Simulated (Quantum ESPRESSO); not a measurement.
# CaB6 (Pm-3m): phonons by level of theory, part 3 of 4

Wanted: the same phonon run on CaB6 (Pm-3m) at several levels.

Quantum ESPRESSO 7.5; DFT LDA, scalar-relativistic, plane waves, PseudoDojo norm-conserving pseudopotentials.

So far. Step 5 (Linear response at Γ): The acoustic modes at Γ come out as far as 1.8 cm⁻¹ from zero, where they should vanish, a small numerical error. Step 6 (Zone-centre analysis): The rule moves no optical mode by more than 0.1 cm⁻¹.

The database entry behind the starting cell differs from later determinations by our own check (0.1 to 0.3 % short, old inner coordinate), so it need not match the best structure at ambient conditions.

**8. Self-consistent run for the response, PBEsol, PseudoDojo NC**

Level of this step: DFT PBEsol, scalar-relativistic, plane waves, PseudoDojo norm-conserving pseudopotentials (Quantum ESPRESSO).

Input file scf.in:

```
&control
   calculation = 'scf'
   prefix = 'x'
   outdir = './tmp'
   pseudo_dir = './pseudo'
   tprnfor = .true.
   tstress = .true.
/
&system
   ibrav = 0
   nat = 7
   ntyp = 2
   ecutwfc = 76.0
   occupations = 'smearing'
   smearing = 'gaussian'
   degauss = 0.002
/
&electrons
   conv_thr = 1.0d-12
   mixing_beta = 0.7
   electron_maxstep = 100
/
ATOMIC_SPECIES
 Ca     40.0780  Ca.upf
 B      10.8100  B.upf
CELL_PARAMETERS angstrom
     4.130971421    0.000000000    0.000000000
     0.000000000    4.130971421    0.000000000
     0.000000000    0.000000000    4.130971421
ATOMIC_POSITIONS crystal
 Ca     0.500000000   0.500000000   0.500000000
 B      0.000000000   0.000000000   0.298382970
 B      0.000000000   0.000000000   0.701617030
 B      0.298382970   0.000000000   0.000000000
 B      0.701617030   0.000000000   0.000000000
 B      0.000000000   0.298382970   0.000000000
 B      0.000000000   0.701617030   0.000000000
K_POINTS automatic
 8 8 8 0 0 0
```

Command:

```sh
> OMP_NUM_THREADS=1 mpirun -n 4 pw.x -nk 4 -in scf.in > scf.out
```

Output:

```text
[banners, grids, parts of the stress and lines that vanish by symmetry left out]
[banner, memory and clock lines left out]
Program PWSCF v.7.5

[...]
kinetic-energy cutoff     =      76.0000  Ry
     charge density cutoff     =     304.0000  Ry
     scf convergence threshold =      1.0E-12
[...]
Exchange-correlation= PBESOL
                           (   1   4  10   8   0   0   0)
[...]
48 Sym. Ops., with inversion, found
[...]
number of k points=    35  Gaussian smearing, width (Ry)=  0.0020
[...]
c_bands:  1 eigenvalues not converged
     c_bands:  2 eigenvalues not converged
     c_bands:  2 eigenvalues not converged
     c_bands:  1 eigenvalues not converged
[...]
c_bands:  1 eigenvalues not converged
[...]
End of self-consistent calculation
[...]
the Fermi energy is     8.4541 ev
!    total energy              =    -112.72463247 Ry
[...]
convergence has been achieved in  12 iterations
[...]
atom    1 type  1   force =     0.00000000    0.00000000    0.00000000
     atom    2 type  2   force =     0.00000000    0.00000000    0.00001957
     atom    3 type  2   force =     0.00000000    0.00000000   -0.00001957
     atom    4 type  2   force =     0.00001957    0.00000000   -0.00000000
     atom    5 type  2   force =    -0.00001957    0.00000000    0.00000000
     atom    6 type  2   force =     0.00000000    0.00001957    0.00000000
     atom    7 type  2   force =     0.00000000   -0.00001957   -0.00000000
     Total force =     0.000048     Total SCF correction =     0.000000
[...]
total   stress  (Ry/bohr**3)                   (kbar)     P=       -0.47
[...]
XML data file, charge density, pseudopotentials, collected wavefunctions
```

The job ended after 25 s (4 MPI ranks of Arm Neoverse V1, shared host; 99 s of CPU time).

Numbers from this step:

```
pressure          : -0.04700 GPa
gap on the k-mesh : 0.06780 eV
```

**9. Linear response at Γ, PBEsol, PseudoDojo NC**

It starts from a fresh copy of the ground state of step 8.

Input file ph.in:

```
phonons
&inputph
   prefix = 'x'
   outdir = './tmp'
   fildyn = 'g.dyn'
   tr2_ph = 1.0d-18
   alpha_mix(1) = 0.4
   nmix_ph = 8
/
0.000000000000 0.000000000000 0.000000000000
```

Command:

```sh
> OMP_NUM_THREADS=1 mpirun -n 4 ph.x -nk 4 -in ph.in > ph.out
```

Output:

```text
[banners, grids, parts of the stress and lines that vanish by symmetry left out]
[banner, memory and clock lines left out]
Program PHONON v.7.5

[...]
Exchange-correlation= PBESOL
                           (   1   4  10   8   0   0   0)
[...]
kinetic-energy cut-off    =      76.0000  Ry
     charge density cut-off    =     304.0000  Ry
     convergence threshold     =      1.0E-18
[...]
Exchange-correlation= PBESOL
                           (   1   4  10   8   0   0   0)
[...]
q = (   0.0000000   0.0000000   0.0000000 )
     49 Sym.Ops. (with q -> -q+G )
     G cutoff =  469.2626  (  42691 G-vectors)     FFT grid: ( 45, 45, 45)
     number of k points=    35  Gaussian smearing, width (Ry)=  0.0020
[...]
Mode symmetry, O_h (m-3m)  point group:
[...]
Representation #   1 mode #   1
[...]
End of self-consistent calculation
     Convergence has been achieved
     Representation #   2 modes #   2   3
[...]
freq (   11) =      17.478594 [THz] =     583.023154 [cm-1]
     freq (   12) =      17.478594 [THz] =     583.023154 [cm-1]
     freq (   13) =      23.780158 [THz] =     793.220698 [cm-1]
     freq (   14) =      23.780158 [THz] =     793.220698 [cm-1]
     freq (   15) =      23.780158 [THz] =     793.220698 [cm-1]
     freq (   16) =      26.588215 [THz] =     886.887377 [cm-1]
     freq (   17) =      26.588215 [THz] =     886.887377 [cm-1]
     freq (   18) =      26.588215 [THz] =     886.887377 [cm-1]
     freq (   19) =      34.762794 [THz] =    1159.561977 [cm-1]
     freq (   20) =      34.762794 [THz] =    1159.561977 [cm-1]
     freq (   21) =      38.937867 [THz] =    1298.827437 [cm-1]
[...]
Mode symmetry, O_h (m-3m)  point group:
     freq (   1-   3) =         -2.7  [cm-1]   --> T_1u G_15  G_4- I
     freq (   4-   6) =        117.1  [cm-1]   --> T_1u G_15  G_4- I
     freq (   7-   9) =        481.8  [cm-1]   --> T_2u G_25  G_5-
     freq (  10-  12) =        583.0  [cm-1]   --> T_1g G_15' G_4+
     freq (  13-  15) =        793.2  [cm-1]   --> T_2g G_25' G_5+ R
     freq (  16-  18) =        886.9  [cm-1]   --> T_1u G_15  G_4- I
     freq (  19-  20) =       1159.6  [cm-1]   --> E_g  G_12  G_3+ R
     freq (  21-  21) =       1298.8  [cm-1]   --> A_1g G_1   G_1+ R
```

The job ended after 13 min (4 MPI ranks).

This step gave:

```yaml
largest_acoustic_frequency_at_the_zone_centre_before_the_sum_rule: -2.65 cm⁻¹
highest_optical_zone_centre_mode_no_lo_to_term: 1299 cm⁻¹
lowest_optical_zone_centre_mode: 117.1 cm⁻¹
```

The acoustic modes at Γ come out as far as 2.6 cm⁻¹ from zero, where they should vanish, a small numerical error.

**10. Zone-centre analysis, PBEsol, PseudoDojo NC**

Input file dynmat.in:

```
&input
   fildyn = 'g.dyn'
   asr = 'crystal'
   fileig = 'dynmat.eig'
/
```

Command:

```sh
> dynmat.x -in dynmat.in > dynmat.out
```

Output:

```text
[banners, grids, parts of the stress and lines that vanish by symmetry left out]
[banner, memory and clock lines left out]
Program DYNMAT v.7.5

     Reading Dynamical Matrix from file g.dyn
     ...Force constants read
     ...epsilon and Z* not read (not found on file)
     Acoustic Sum Rule: || Z*(ASR) - Z*(orig)|| =    0.000000E+00
     Acoustic Sum Rule: ||dyn(ASR) - dyn(orig)||=    6.169892E-05
     A direction for q was not specified:TO-LO splitting will be absent

     Polarizability (A^3 units)
     multiply by 1.000000 for Clausius-Mossotti correction
         0.000000    0.000000    0.000000
         0.000000    0.000000    0.000000
         0.000000    0.000000    0.000000

     IR activities are in (D/A)^2/amu units

# mode   [cm-1]    [THz]      IR
    1     -0.00   -0.0000    0.0000
    2     -0.00   -0.0000    0.0000
[...]
20   1159.56   34.7628    0.0000
   21   1298.83   38.9379    0.0000

[end of the log left out, with the tail of the file of modes that dynmat.x writes under the same name]
```

The job ended after 0.46 s (1 thread).

Unit eigenvectors of the mass-weighted matrix after the sum rule; no LO-TO term. The modes at Γ (shares of kinetic energy by element, %):

```
mode  frequency (cm⁻¹)  symmetry  Ca %  B %
   1               0.0  acoustic    38   62
   2               0.0  acoustic    38   62
   3               0.0  acoustic    38   62
   4             117.1       T1u    62   38
   5             117.1       T1u    62   38
   6             117.1       T1u    62   38
   7             481.8       T2u     0  100
   8             481.8       T2u     0  100
   9             481.8       T2u     0  100
  10             583.0       T1g     0  100
  11             583.0       T1g     0  100
  12             583.0       T1g     0  100
  13             793.2       T2g     0  100
  14             793.2       T2g     0  100
  15             793.2       T2g     0  100
  16             886.9       T1u     0  100
  17             886.9       T1u     0  100
  18             886.9       T1u     0  100
  19            1159.6        Eg     0  100
  20            1159.6        Eg     0  100
  21            1298.8       A1g     0  100
```

With PBEsol and PseudoDojo NC the highest optical mode lies at 1299 cm⁻¹, +2.8 % from the first level, in a cell 3.1 % larger.

[end of part 3 of 4]

[Host names and launcher messages were left out of these logs when they were recorded.]

[Logs are printed without paths, hosts, clocks, repeated set-up lines and the standing remarks that a program may print on its own settings, such as how far it seeks lower states.]

[Hosts, paths, dates, database ids (printed as entryN), source tags and the programs' standing remarks are cut or masked in the printed files.]
